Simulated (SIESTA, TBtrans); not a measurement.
## point contact of two Pt(111) tips, apexes (Pt and Pt) 2.81 Å apart as built, 3 x 3 cell (relaxed at zero bias, lead layers held): electron transport

The experiment to be met: the conductance histogram of clean platinum break junctions at 4.2 K has a large peak at 1.4 to 1.8 G0, from contacts of one atom (Measurement of the conductance of a hydrogen molecule (2002), arXiv cond-mat/0208407). Aim: how much does the transmission of point contact of two Pt(111) tips, apexes (Pt and Pt) 2.81 Å apart as built, 3 x 3 cell (relaxed at zero bias, lead layers held) hang on the level of theory, and what does each level cost? The current runs along the third cell vector; the first and last atoms are layers of the leads.

Program: SIESTA 5.4.2 and TBtrans 5.4.2. Level of theory: PBE, numerical atomic orbitals (SZP), PseudoDojo norm-conserving files converted to PSML; other levels are named step by step, in the first sound run; inputs show where later runs differ. Results are calculated unless marked as measured.

This is a report of a sequence of runs, with most program output left out.

## Step 1: Starting point

The cell holds 71 atoms: 71 Pt. Cell: a = 8.422 Å, b = 8.422 Å, c = 25.502 Å, α = 90.0°, β = 90.0°, γ = 60.0°. Regions: left electrode layer, 27 atoms (27 Pt); scattering region, 17 atoms (17 Pt); right electrode layer, 27 atoms (27 Pt). The structure's axis is c.

## Step 2: Relaxing the channel

Contact distances set the coupling to the leads, so they are relaxed before any transport step; the lead layers are held so that they stay copies of the electrode cell.

RELAX.fdf

```
SystemLabel RELAX
NumberOfAtoms 71
NumberOfSpecies 1
%block ChemicalSpeciesLabel
  1 78 Pt
%endblock ChemicalSpeciesLabel
LatticeConstant 1.0 Ang
%block LatticeVectors
  8.421642 0.000000 0.000000
  4.210821 7.293356 0.000000
  0.000000 0.000000 25.501598
%endblock LatticeVectors
AtomicCoordinatesFormat Ang
%block AtomicCoordinatesAndAtomicSpecies
  0.000000 0.000000 1.146040 1
  1.403607 2.431119 1.146040 1
  2.807214 4.862237 1.146040 1
  2.807214 0.000000 1.146040 1
  4.210821 2.431119 1.146040 1
  5.614428 4.862237 1.146040 1
  5.614428 0.000000 1.146040 1
  7.018035 2.431119 1.146040 1
  8.421642 4.862237 1.146040 1
  1.403607 0.810373 3.438121 1
  2.807214 3.241491 3.438121 1
  4.210821 5.672610 3.438121 1
  4.210821 0.810373 3.438121 1
  5.614428 3.241491 3.438121 1
  7.018035 5.672610 3.438121 1
  7.018035 0.810373 3.438121 1
  8.421642 3.241491 3.438121 1
  9.825249 5.672610 3.438121 1
  2.807214 1.620746 5.730201 1
  4.210821 4.051864 5.730201 1
  5.614428 6.482983 5.730201 1
  5.614428 1.620746 5.730201 1
  7.018035 4.051864 5.730201 1
  8.421642 6.482983 5.730201 1
  8.421642 1.620746 5.730201 1
  9.825249 4.051864 5.730201 1
  11.228856 6.482983 5.730201 1
  4.210821 2.431119 8.022282 1
  5.614428 4.862237 8.022282 1
  7.018035 2.431119 8.022282 1
  5.614428 3.241491 10.199759 1
  5.614428 3.241491 13.009759 1
  4.210821 2.431119 15.187235 1
  5.614428 4.862237 15.187235 1
  7.018035 2.431119 15.187235 1
  2.807214 1.620746 17.479316 1
  4.210821 4.051864 17.479316 1
  5.614428 6.482983 17.479316 1
  5.614428 1.620746 17.479316 1
  7.018035 4.051864 17.479316 1
  8.421642 6.482983 17.479316 1
  8.421642 1.620746 17.479316 1
  9.825249 4.051864 17.479316 1
  11.228856 6.482983 17.479316 1
  0.000000 0.000000 19.771396 1
  1.403607 2.431119 19.771396 1
  2.807214 4.862237 19.771396 1
  2.807214 0.000000 19.771396 1
  4.210821 2.431119 19.771396 1
  5.614428 4.862237 19.771396 1
  5.614428 0.000000 19.771396 1
  7.018035 2.431119 19.771396 1
  8.421642 4.862237 19.771396 1
  1.403607 0.810373 22.063477 1
  2.807214 3.241491 22.063477 1
  4.210821 5.672610 22.063477 1
  4.210821 0.810373 22.063477 1
  5.614428 3.241491 22.063477 1
  7.018035 5.672610 22.063477 1
  7.018035 0.810373 22.063477 1
  8.421642 3.241491 22.063477 1
  9.825249 5.672610 22.063477 1
  2.807214 1.620746 24.355557 1
  4.210821 4.051864 24.355557 1
  5.614428 6.482983 24.355557 1
  5.614428 1.620746 24.355557 1
  7.018035 4.051864 24.355557 1
  8.421642 6.482983 24.355557 1
  8.421642 1.620746 24.355557 1
  9.825249 4.051864 24.355557 1
  11.228856 6.482983 24.355557 1
%endblock AtomicCoordinatesAndAtomicSpecies
XC.Functional GGA
XC.Authors PBE
PAO.BasisSize SZP
PAO.EnergyShift 0.01 Ry
PAO.SplitNorm 0.15
Mesh.Cutoff 200 Ry
ElectronicTemperature 1000 K
Spin non-polarized
MaxSCFIterations 70
SCF.MustConverge true
SCF.DM.Tolerance 0.001
SCF.H.Tolerance 0.01 eV
SCF.Mixer.Method Pulay
SCF.Mixer.Weight 0.05
SCF.Mixer.History 10
WriteMullikenPop 1
%block kgrid.MonkhorstPack
  2 0 0 0.0
  0 2 0 0.0
  0 0 1 0.0
%endblock kgrid.MonkhorstPack
MD.TypeOfRun Broyden
MD.Steps 30
MD.MaxForceTol 0.06 eV/Ang
MD.MaxDispl 0.15 Ang
Geometry.Must.Converge false
WriteForces true
WriteMDXmol true
%block Geometry.Constraints
  atom [1 -- 27]
  atom [36 -- 71]
%endblock Geometry.Constraints
```

Launch:

```sh
OMP_NUM_THREADS=1 mpirun -n 8 siesta RELAX.fdf > relax.out
```

The job ended after 10 min (8 MPI ranks of Arm Neoverse V1, shared host; peak memory 1.8 GiB).

Relaxation path:

| step | energy less that of the first step (eV) |
| --- | --- |
| 1 | 0.0000 |
| 2 | -0.2290 |
| 3 | -0.4318 |
| 4 | -0.4481 |
| 5 | -0.3942 |
| 7 | -0.4190 |
| 8 | -0.4686 |
| 9 | -0.4780 |
| 10 | -0.4787 |
| 11 | -0.4784 |

The atoms that moved most (Å):

| atom | dx | dy | dz | length |
| --- | --- | --- | --- | --- |
| Pt29 | -0.002 | -0.056 | -0.108 | 0.122 |
| Pt30 | -0.050 | 0.026 | -0.108 | 0.122 |
| Pt28 | 0.048 | 0.028 | -0.109 | 0.122 |
| Pt31 | 0.000 | 0.000 | -0.120 | 0.120 |
| Pt33 | 0.056 | 0.032 | 0.087 | 0.109 |
| Pt34 | -0.002 | -0.057 | 0.091 | 0.107 |
| Pt35 | -0.051 | 0.027 | 0.091 | 0.107 |
| Pt32 | 0.003 | 0.002 | 0.099 | 0.099 |

This step gave:

| Item | Value |
| --- | --- |
| free energy | -252192.9329 eV |
| Fermi energy | -2.988 eV |
| orbitals | 923 |
| largest force component on a free atom | 0.05669 eV/Å |
| geometry steps | 12 |

The path lists 10 of the run's 12 geometries, picked evenly, with step numbers rebuilt afterwards that can be off by one. From the first geometry to the last the energy changes by -0.479 eV.

## Step 3: The electrode

This step: PBE, numerical atomic orbitals (SZP), PseudoDojo norm-conserving files converted to PSML; periodic bulk run (SIESTA 5.4.2).

System of this step: principal layer of the lead. The cell holds 27 atoms: 27 Pt. Cell: a = 8.422 Å, b = 8.422 Å, c = 6.876 Å, α = 90.0°, β = 90.0°, γ = 60.0°. The structure's axis is c.

The half-infinite leads enter through self-energies, which come from the Hamiltonian of one bulk principal layer. This run also gives the lead's Fermi level, to which the junction is matched.

ELEC.fdf

```
SystemLabel ELEC
NumberOfAtoms 27
NumberOfSpecies 1
%block ChemicalSpeciesLabel
  1 78 Pt
%endblock ChemicalSpeciesLabel
LatticeConstant 1.0 Ang
%block LatticeVectors
  8.421642 0.000000 0.000000
  4.210821 7.293356 0.000000
  0.000000 0.000000 6.876242
%endblock LatticeVectors
AtomicCoordinatesFormat Ang
%block AtomicCoordinatesAndAtomicSpecies
  0.000000 0.000000 1.146040 1
  1.403607 2.431119 1.146040 1
  2.807214 4.862237 1.146040 1
  2.807214 0.000000 1.146040 1
  4.210821 2.431119 1.146040 1
  5.614428 4.862237 1.146040 1
  5.614428 0.000000 1.146040 1
  7.018035 2.431119 1.146040 1
  8.421642 4.862237 1.146040 1
  1.403607 0.810373 3.438121 1
  2.807214 3.241491 3.438121 1
  4.210821 5.672610 3.438121 1
  4.210821 0.810373 3.438121 1
  5.614428 3.241491 3.438121 1
  7.018035 5.672610 3.438121 1
  7.018035 0.810373 3.438121 1
  8.421642 3.241491 3.438121 1
  9.825249 5.672610 3.438121 1
  2.807214 1.620746 5.730201 1
  4.210821 4.051864 5.730201 1
  5.614428 6.482983 5.730201 1
  5.614428 1.620746 5.730201 1
  7.018035 4.051864 5.730201 1
  8.421642 6.482983 5.730201 1
  8.421642 1.620746 5.730201 1
  9.825249 4.051864 5.730201 1
  11.228856 6.482983 5.730201 1
%endblock AtomicCoordinatesAndAtomicSpecies
XC.Functional GGA
XC.Authors PBE
PAO.BasisSize SZP
PAO.EnergyShift 0.01 Ry
PAO.SplitNorm 0.15
Mesh.Cutoff 250 Ry
ElectronicTemperature 300 K
Spin non-polarized
MaxSCFIterations 200
SCF.MustConverge true
SCF.DM.Tolerance 0.0001
SCF.H.Tolerance 0.001 eV
SCF.Mixer.Method Pulay
SCF.Mixer.Weight 0.05
SCF.Mixer.History 10
WriteMullikenPop 1
%block kgrid.MonkhorstPack
  3 0 0 0.0
  0 3 0 0.0
  0 0 14 0.0
%endblock kgrid.MonkhorstPack
Diag.ParallelOverK true
TS.HS.Save true
TS.DE.Save true
```

Launch:

```sh
OMP_NUM_THREADS=1 mpirun -n 8 siesta ELEC.fdf > periodic.lead.out
```

The job ended after 28 s (8 MPI ranks; peak memory 1.6 GiB).

This step gave:

```
free energy                                    : -95913.0578 eV
Fermi energy                                   : -2.163 eV
orbitals                                       : 351
largest coupling past the next principal layer : 0 eV
```

SIESTA lists orbital radii in bohr. The longest on the lead's atoms, 6.39 bohr, is 3.38 Å, so two such orbitals overlap up to 6.77 Å; the nearest atoms of layers two apart are 9.31 Å apart. The projectors of the pseudopotentials let the Hamiltonian reach a little farther than the overlap.

A principal layer may touch only the next one. The stored Hamiltonian has no element past the next layer.

## Step 4: The junction at zero bias, case PBE, SZP, periodic

This step: PBE, numerical atomic orbitals (SZP), PseudoDojo norm-conserving files converted to PSML; periodic run of the junction (SIESTA 5.4.2).

System of this step: point contact of two Pt(111) tips, apexes (Pt and Pt) 2.81 Å apart as built, 3 x 3 cell as built, then relaxed. The cell holds 71 atoms: 71 Pt. Its edges and angles: a = 8.422 Å, b = 8.422 Å, c = 25.502 Å, α = 90.0°, β = 90.0°, γ = 60.0°. Regions: left electrode layer, 27 atoms (27 Pt); scattering region, 17 atoms (17 Pt); right electrode layer, 27 atoms (27 Pt). The structure's axis is c.

The junction runs as a periodic cell, and its Hamiltonian is saved for the transmission.

DEV.fdf

```
SystemLabel DEV
NumberOfAtoms 71
NumberOfSpecies 1
%block ChemicalSpeciesLabel
  1 78 Pt
%endblock ChemicalSpeciesLabel
LatticeConstant 1.0 Ang
%block LatticeVectors
  8.421642 0.000000 0.000000
  4.210821 7.293356 0.000000
  0.000000 0.000000 25.501598
%endblock LatticeVectors
AtomicCoordinatesFormat Ang
%block AtomicCoordinatesAndAtomicSpecies
  0.000000 0.000000 1.146040 1
  1.403607 2.431119 1.146040 1
  2.807214 4.862237 1.146040 1
  2.807214 0.000000 1.146040 1
  4.210821 2.431119 1.146040 1
  5.614428 4.862237 1.146040 1
  5.614428 0.000000 1.146040 1
  7.018035 2.431119 1.146040 1
  8.421642 4.862237 1.146040 1
  1.403607 0.810373 3.438121 1
  2.807214 3.241491 3.438121 1
  4.210821 5.672610 3.438121 1
  4.210821 0.810373 3.438121 1
  5.614428 3.241491 3.438121 1
  7.018035 5.672610 3.438121 1
  7.018035 0.810373 3.438121 1
  8.421642 3.241491 3.438121 1
  9.825249 5.672610 3.438121 1
  2.807214 1.620746 5.730201 1
  4.210821 4.051864 5.730201 1
  5.614428 6.482983 5.730201 1
  5.614428 1.620746 5.730201 1
  7.018035 4.051864 5.730201 1
  8.421642 6.482983 5.730201 1
  8.421642 1.620746 5.730201 1
  9.825249 4.051864 5.730201 1
  11.228856 6.482983 5.730201 1
  4.258509 2.458651 7.913600 1
  5.612011 4.806151 7.913886 1
  6.968254 2.457068 7.913886 1
  5.614371 3.241458 10.080183 1
  5.617167 3.243073 13.108965 1
  4.267040 2.463577 15.274618 1
  5.612581 4.804809 15.277810 1
  6.967375 2.458232 15.277809 1
  2.807214 1.620746 17.479316 1
  4.210821 4.051864 17.479316 1
  5.614428 6.482983 17.479316 1
  5.614428 1.620746 17.479316 1
  7.018035 4.051864 17.479316 1
  8.421642 6.482983 17.479316 1
  8.421642 1.620746 17.479316 1
  9.825249 4.051864 17.479316 1
  11.228856 6.482983 17.479316 1
  0.000000 0.000000 19.771396 1
  1.403607 2.431119 19.771396 1
  2.807214 4.862237 19.771396 1
  2.807214 0.000000 19.771396 1
  4.210821 2.431119 19.771396 1
  5.614428 4.862237 19.771396 1
  5.614428 0.000000 19.771396 1
  7.018035 2.431119 19.771396 1
  8.421642 4.862237 19.771396 1
  1.403607 0.810373 22.063477 1
  2.807214 3.241491 22.063477 1
  4.210821 5.672610 22.063477 1
  4.210821 0.810373 22.063477 1
  5.614428 3.241491 22.063477 1
  7.018035 5.672610 22.063477 1
  7.018035 0.810373 22.063477 1
  8.421642 3.241491 22.063477 1
  9.825249 5.672610 22.063477 1
  2.807214 1.620746 24.355557 1
  4.210821 4.051864 24.355557 1
  5.614428 6.482983 24.355557 1
  5.614428 1.620746 24.355557 1
  7.018035 4.051864 24.355557 1
  8.421642 6.482983 24.355557 1
  8.421642 1.620746 24.355557 1
  9.825249 4.051864 24.355557 1
  11.228856 6.482983 24.355557 1
%endblock AtomicCoordinatesAndAtomicSpecies
XC.Functional GGA
XC.Authors PBE
PAO.BasisSize SZP
PAO.EnergyShift 0.01 Ry
PAO.SplitNorm 0.15
Mesh.Cutoff 250 Ry
ElectronicTemperature 300 K
Spin non-polarized
MaxSCFIterations 200
SCF.MustConverge true
SCF.DM.Tolerance 0.0001
SCF.H.Tolerance 0.001 eV
SCF.Mixer.Method Pulay
SCF.Mixer.Weight 0.05
SCF.Mixer.History 10
WriteMullikenPop 1
%block kgrid.MonkhorstPack
  3 0 0 0.0
  0 3 0 0.0
  0 0 1 0.0
%endblock kgrid.MonkhorstPack
%block TS.Elecs
  Left
  Right
%endblock TS.Elecs
%block TS.Elec.Left
  HS ELEC.TSHS
  chemical-potential Left
  semi-inf-direction -A3
  electrode-position 1
  bulk false
  Eta 0.0001 eV
  Out-of-core true
  tbt.Out-of-core false
%endblock TS.Elec.Left
%block TS.Elec.Right
  HS ELEC.TSHS
  chemical-potential Right
  semi-inf-direction +A3
  electrode-position end -1
  bulk false
  Eta 0.0001 eV
  Out-of-core true
  tbt.Out-of-core false
%endblock TS.Elec.Right
%block TS.ChemPots
  Left
  Right
%endblock TS.ChemPots
%block TS.ChemPot.Left
  mu V/2
  contour.eq
    begin
      C-Left
      T-Left
    end
%endblock TS.ChemPot.Left
%block TS.Contour.C-Left
  part circle
  from -120.0 eV + V/2 to -10 kT + V/2
  points 40
  method g-legendre
%endblock TS.Contour.C-Left
%block TS.Contour.T-Left
  part tail
  from prev to inf
  points 10
  method g-fermi
%endblock TS.Contour.T-Left
%block TS.ChemPot.Right
  mu -V/2
  contour.eq
    begin
      C-Right
      T-Right
    end
%endblock TS.ChemPot.Right
%block TS.Contour.C-Right
  part circle
  from -120.0 eV - V/2 to -10 kT - V/2
  points 40
  method g-legendre
%endblock TS.Contour.C-Right
%block TS.Contour.T-Right
  part tail
  from prev to inf
  points 10
  method g-fermi
%endblock TS.Contour.T-Right
TS.Elecs.Neglect.Principal true
TS.Contours.Eq.Pole 2.5 eV
%block TS.Contours.nEq
  neq
%endblock TS.Contours.nEq
%block TS.Contour.nEq.neq
  part line
  from -|V|/2 - 5 kT to |V|/2 + 5 kT
  delta 0.02 eV
  method mid-rule
%endblock TS.Contour.nEq.neq
SaveElectrostaticPotential true
DM.UseSaveDM true
SolutionMethod diagon
TS.HS.Save true
```

Launch:

```sh
OMP_NUM_THREADS=1 mpirun -n 8 siesta DEV.fdf > periodic.scf0.out
```

Elapsed: 2.3 min, on 8 MPI ranks; peak memory 1.8 GiB.

Numbers from this step:

```yaml
free_energy: -252189.3593 eV
fermi_energy: -2.971 eV
orbitals: 923
```

This run is periodic; the leads' self-energies come in only at the next step. The largest force on an atom between the electrode layers is 0.76 eV/Å; atoms there that the relaxation held count too.

## Step 5: T(E) at 0 V, case PBE, SZP, periodic

This step: PBE, numerical atomic orbitals (SZP), PseudoDojo norm-conserving files converted to PSML; Hamiltonian of the periodic cell between leads' self-energies (TBtrans 5.4.2).

T(E) comes from the Green function of the saved Hamiltonian with both leads attached, energy by energy.

TBT.fdf

```
TS.Voltage 0 eV
TBT.HS DEV.TSHS
%block TBT.k
  4 0 0 0.0
  0 4 0 0.0
  0 0 1 0.0
%endblock TBT.k
%block TBT.Contour.line
  from -0.62 eV to 0.62 eV
  delta 0.04 eV
  method mid-rule
%endblock TBT.Contour.line
TBT.T.Bulk true
TBT.DOS.Gf true
TBT.T.Eig 5
TBT.Elecs.Eta 0.0001 eV
%include DEV.fdf
```

Launch:

```sh
OMP_NUM_THREADS=1 mpirun -n 8 tbtrans TBT.fdf > periodic.tbt0.out
```

Run time: 3.2 min. Hardware: 8 MPI ranks; peak memory 0.8 GiB.

Numbers from this step:

```
transmission at the Fermi level : 2.007
open channels of the lead       : 16.23
conductance                     : 2.116 G₀
```

One spin. The transmission by energy, zero at the Fermi level:

energy (eV), transmission and a bar from the least value:
```
   -0.600       1.28 #####
   -0.560       1.19 ###
   -0.520       1.11 ##
   -0.480       1.18 ###
   -0.440       1.16 ###
   -0.400       1.23 ####
   -0.360       1.34 ######
   -0.320       1.61 ###########
   -0.280       1.94 #################
   -0.240       2.13 ####################
   -0.200       2.32 #######################
   -0.160       2.54 ###########################
   -0.120       2.70 ##############################
   -0.080       2.51 ###########################
   -0.040       2.18 #####################
    0.000       2.01 ##################
    0.040       2.09 ###################
    0.080       2.16 ####################
    0.120       1.67 ############
    0.160       1.35 ######
    0.200       1.22 ####
    0.240       1.12 ##
    0.280       1.07 #
    0.320       1.05 #
    0.360       1.03 
    0.400       1.02 
    0.440       1.01 
    0.480       1.00 
    0.520       1.00 
    0.560       1.01 
    0.600       1.01
```

At the mean Fermi level; k in fractions of b1, b2. Transmission by k:

| k1 | k2 | weight | t |
| --- | --- | --- | --- |
| -0.25 | 2.19e-17 | 0.125 | 2.615 |
| 0 | 0 | 0.0625 | 1.827 |
| 0.5 | -4.38e-17 | 0.0625 | 1.935 |
| -0.25 | 0.25 | 0.125 | 1.455 |
| 0 | 0.25 | 0.125 | 2.615 |
| 0.25 | 0.25 | 0.125 | 2.63 |
| 0.5 | 0.25 | 0.125 | 1.46 |
| -0.25 | 0.5 | 0.125 | 1.46 |
| 0 | 0.5 | 0.0625 | 1.935 |
| 0.5 | 0.5 | 0.0625 | 1.941 |

One spin. Table of open channels of the lead by energy, zero at the Fermi level:

```csv
energy (eV),open channels of the lead
-0.600,14.6
-0.560,14.6
-0.520,13.9
-0.480,14.6
-0.440,16.9
-0.400,16.1
-0.360,16.5
-0.320,17.2
-0.280,17.6
-0.240,17.6
-0.200,17.2
-0.160,18.7
-0.120,18.7
-0.080,16.6
-0.040,16.6
0.000,16.2
0.040,13.2
0.080,12.2
0.120,11.8
0.160,11.1
0.200,11.8
0.240,9.18
0.280,7.68
0.320,7.31
0.360,7.31
0.400,8.05
0.440,6.18
0.480,6.93
0.520,7.67
0.560,6.93
0.600,6.93
```

Table of eigenchannel transmission by energy, zero at the Fermi level:

| energy (eV) | channel 1 | channel 2 | channel 3 | channel 4 | channel 5 |
| --- | --- | --- | --- | --- | --- |
| -0.600 | 0.921 | 0.234 | 0.112 | 0.00851 | 0.00276 |
| -0.520 | 0.861 | 0.168 | 0.0713 | 0.00598 | 0.00180 |
| -0.440 | 0.813 | 0.241 | 0.104 | 0.00426 | 0.00157 |
| -0.360 | 0.858 | 0.304 | 0.168 | 0.00380 | 9.3e-4 |
| -0.240 | 0.914 | 0.684 | 0.525 | 0.00263 | 0.00108 |
| -0.160 | 0.945 | 0.851 | 0.737 | 0.00230 | 9.4e-4 |
| -0.080 | 0.980 | 0.910 | 0.613 | 0.00172 | 0.00119 |
| 0.000 | 0.949 | 0.592 | 0.460 | 0.00322 | 0.00148 |
| 0.080 | 0.942 | 0.702 | 0.513 | 0.00191 | 6.8e-4 |
| 0.160 | 0.950 | 0.266 | 0.131 | 6.4e-4 | 2.1e-4 |
| 0.240 | 0.942 | 0.128 | 0.0491 | 1.8e-4 | 5.2e-5 |
| 0.360 | 0.957 | 0.0557 | 0.0187 | 4.3e-5 | 1.4e-5 |
| 0.440 | 0.959 | 0.0353 | 0.0156 | 2.1e-5 | 2.5e-6 |
| 0.520 | 0.948 | 0.0376 | 0.0187 | 3.4e-5 | 1.9e-6 |
| 0.600 | 0.948 | 0.0367 | 0.0207 | 3.0e-5 | 1.1e-6 |

The conductance is 2.12 G0. The largest eigenchannels at the Fermi level pass 0.95, 0.59 and 0.46 (means over the transverse mesh). By hand: With G0 = 2e²/h = 77.48 µS, G = 2.12 × 77.48 µS = 164 µS, a resistance of 6.10 kΩ a cell.

## Step 6: The junction at zero bias, case basis SZ

This step: PBE, numerical atomic orbitals (SZ), PseudoDojo norm-conserving files converted to PSML; periodic run of the junction (SIESTA 5.4.2).

Changed here: basis SZ. A smaller basis is cheaper as a rule and a larger one more complete; the conductance shows what that is worth. The electrode was run again at this level first.

DEV.fdf, as its differences from that of step 4:

```diff
@@ -88,3 +88,3 @@
 XC.Authors PBE
-PAO.BasisSize SZP
+PAO.BasisSize SZ
 PAO.EnergyShift 0.01 Ry
```

Launch:

```sh
OMP_NUM_THREADS=1 mpirun -n 8 siesta DEV.fdf > sz.scf0.out
```

It took 75 s on 8 MPI ranks; peak memory 1.6 GiB.

## Step 7: T(E) at 0 V, case basis SZ

This step: PBE, numerical atomic orbitals (SZ), PseudoDojo norm-conserving files converted to PSML; Hamiltonian of the periodic cell between leads' self-energies (TBtrans 5.4.2).

TBT.fdf is that of step 5.

Launch:

```sh
OMP_NUM_THREADS=1 mpirun -n 8 tbtrans TBT.fdf > sz.tbt0.out
```

Wall time 87 s (8 MPI ranks); peak memory 0.55 GiB.

One spin. Table of transmission by energy, zero at the Fermi level:

| energy (eV) | transmission |
| --- | --- |
| -0.600 | 1.11 |
| -0.560 | 1.09 |
| -0.520 | 1.07 |
| -0.480 | 1.10 |
| -0.440 | 1.15 |
| -0.400 | 0.989 |
| -0.360 | 1.09 |
| -0.320 | 1.13 |
| -0.280 | 1.19 |
| -0.240 | 1.33 |
| -0.200 | 1.55 |
| -0.160 | 1.90 |
| -0.120 | 2.32 |
| -0.080 | 2.35 |
| -0.040 | 2.18 |
| 0.000 | 1.95 |
| 0.040 | 1.83 |
| 0.080 | 1.89 |
| 0.120 | 1.12 |
| 0.160 | 0.988 |
| 0.200 | 0.952 |
| 0.240 | 0.935 |
| 0.280 | 0.915 |
| 0.320 | 0.889 |
| 0.360 | 0.868 |
| 0.400 | 0.850 |
| 0.440 | 0.838 |
| 0.480 | 0.834 |
| 0.520 | 0.820 |
| 0.560 | 0.807 |
| 0.600 | 0.806 |

The conductance is 1.99 G0, 6.2 % under that of the case PBE, SZP, periodic. The largest eigenchannels at the Fermi level pass 0.86, 0.68 and 0.42 (means over the transverse mesh).

[end of part 1 of 2]

[Logs are printed without paths, hosts, clocks, repeated set-up lines and the standing remarks that a program may print on its own settings, such as how far it seeks lower states.]

[Hosts, paths, dates, database ids (printed as entryN), source tags and the programs' standing remarks are cut or masked in the printed files.]
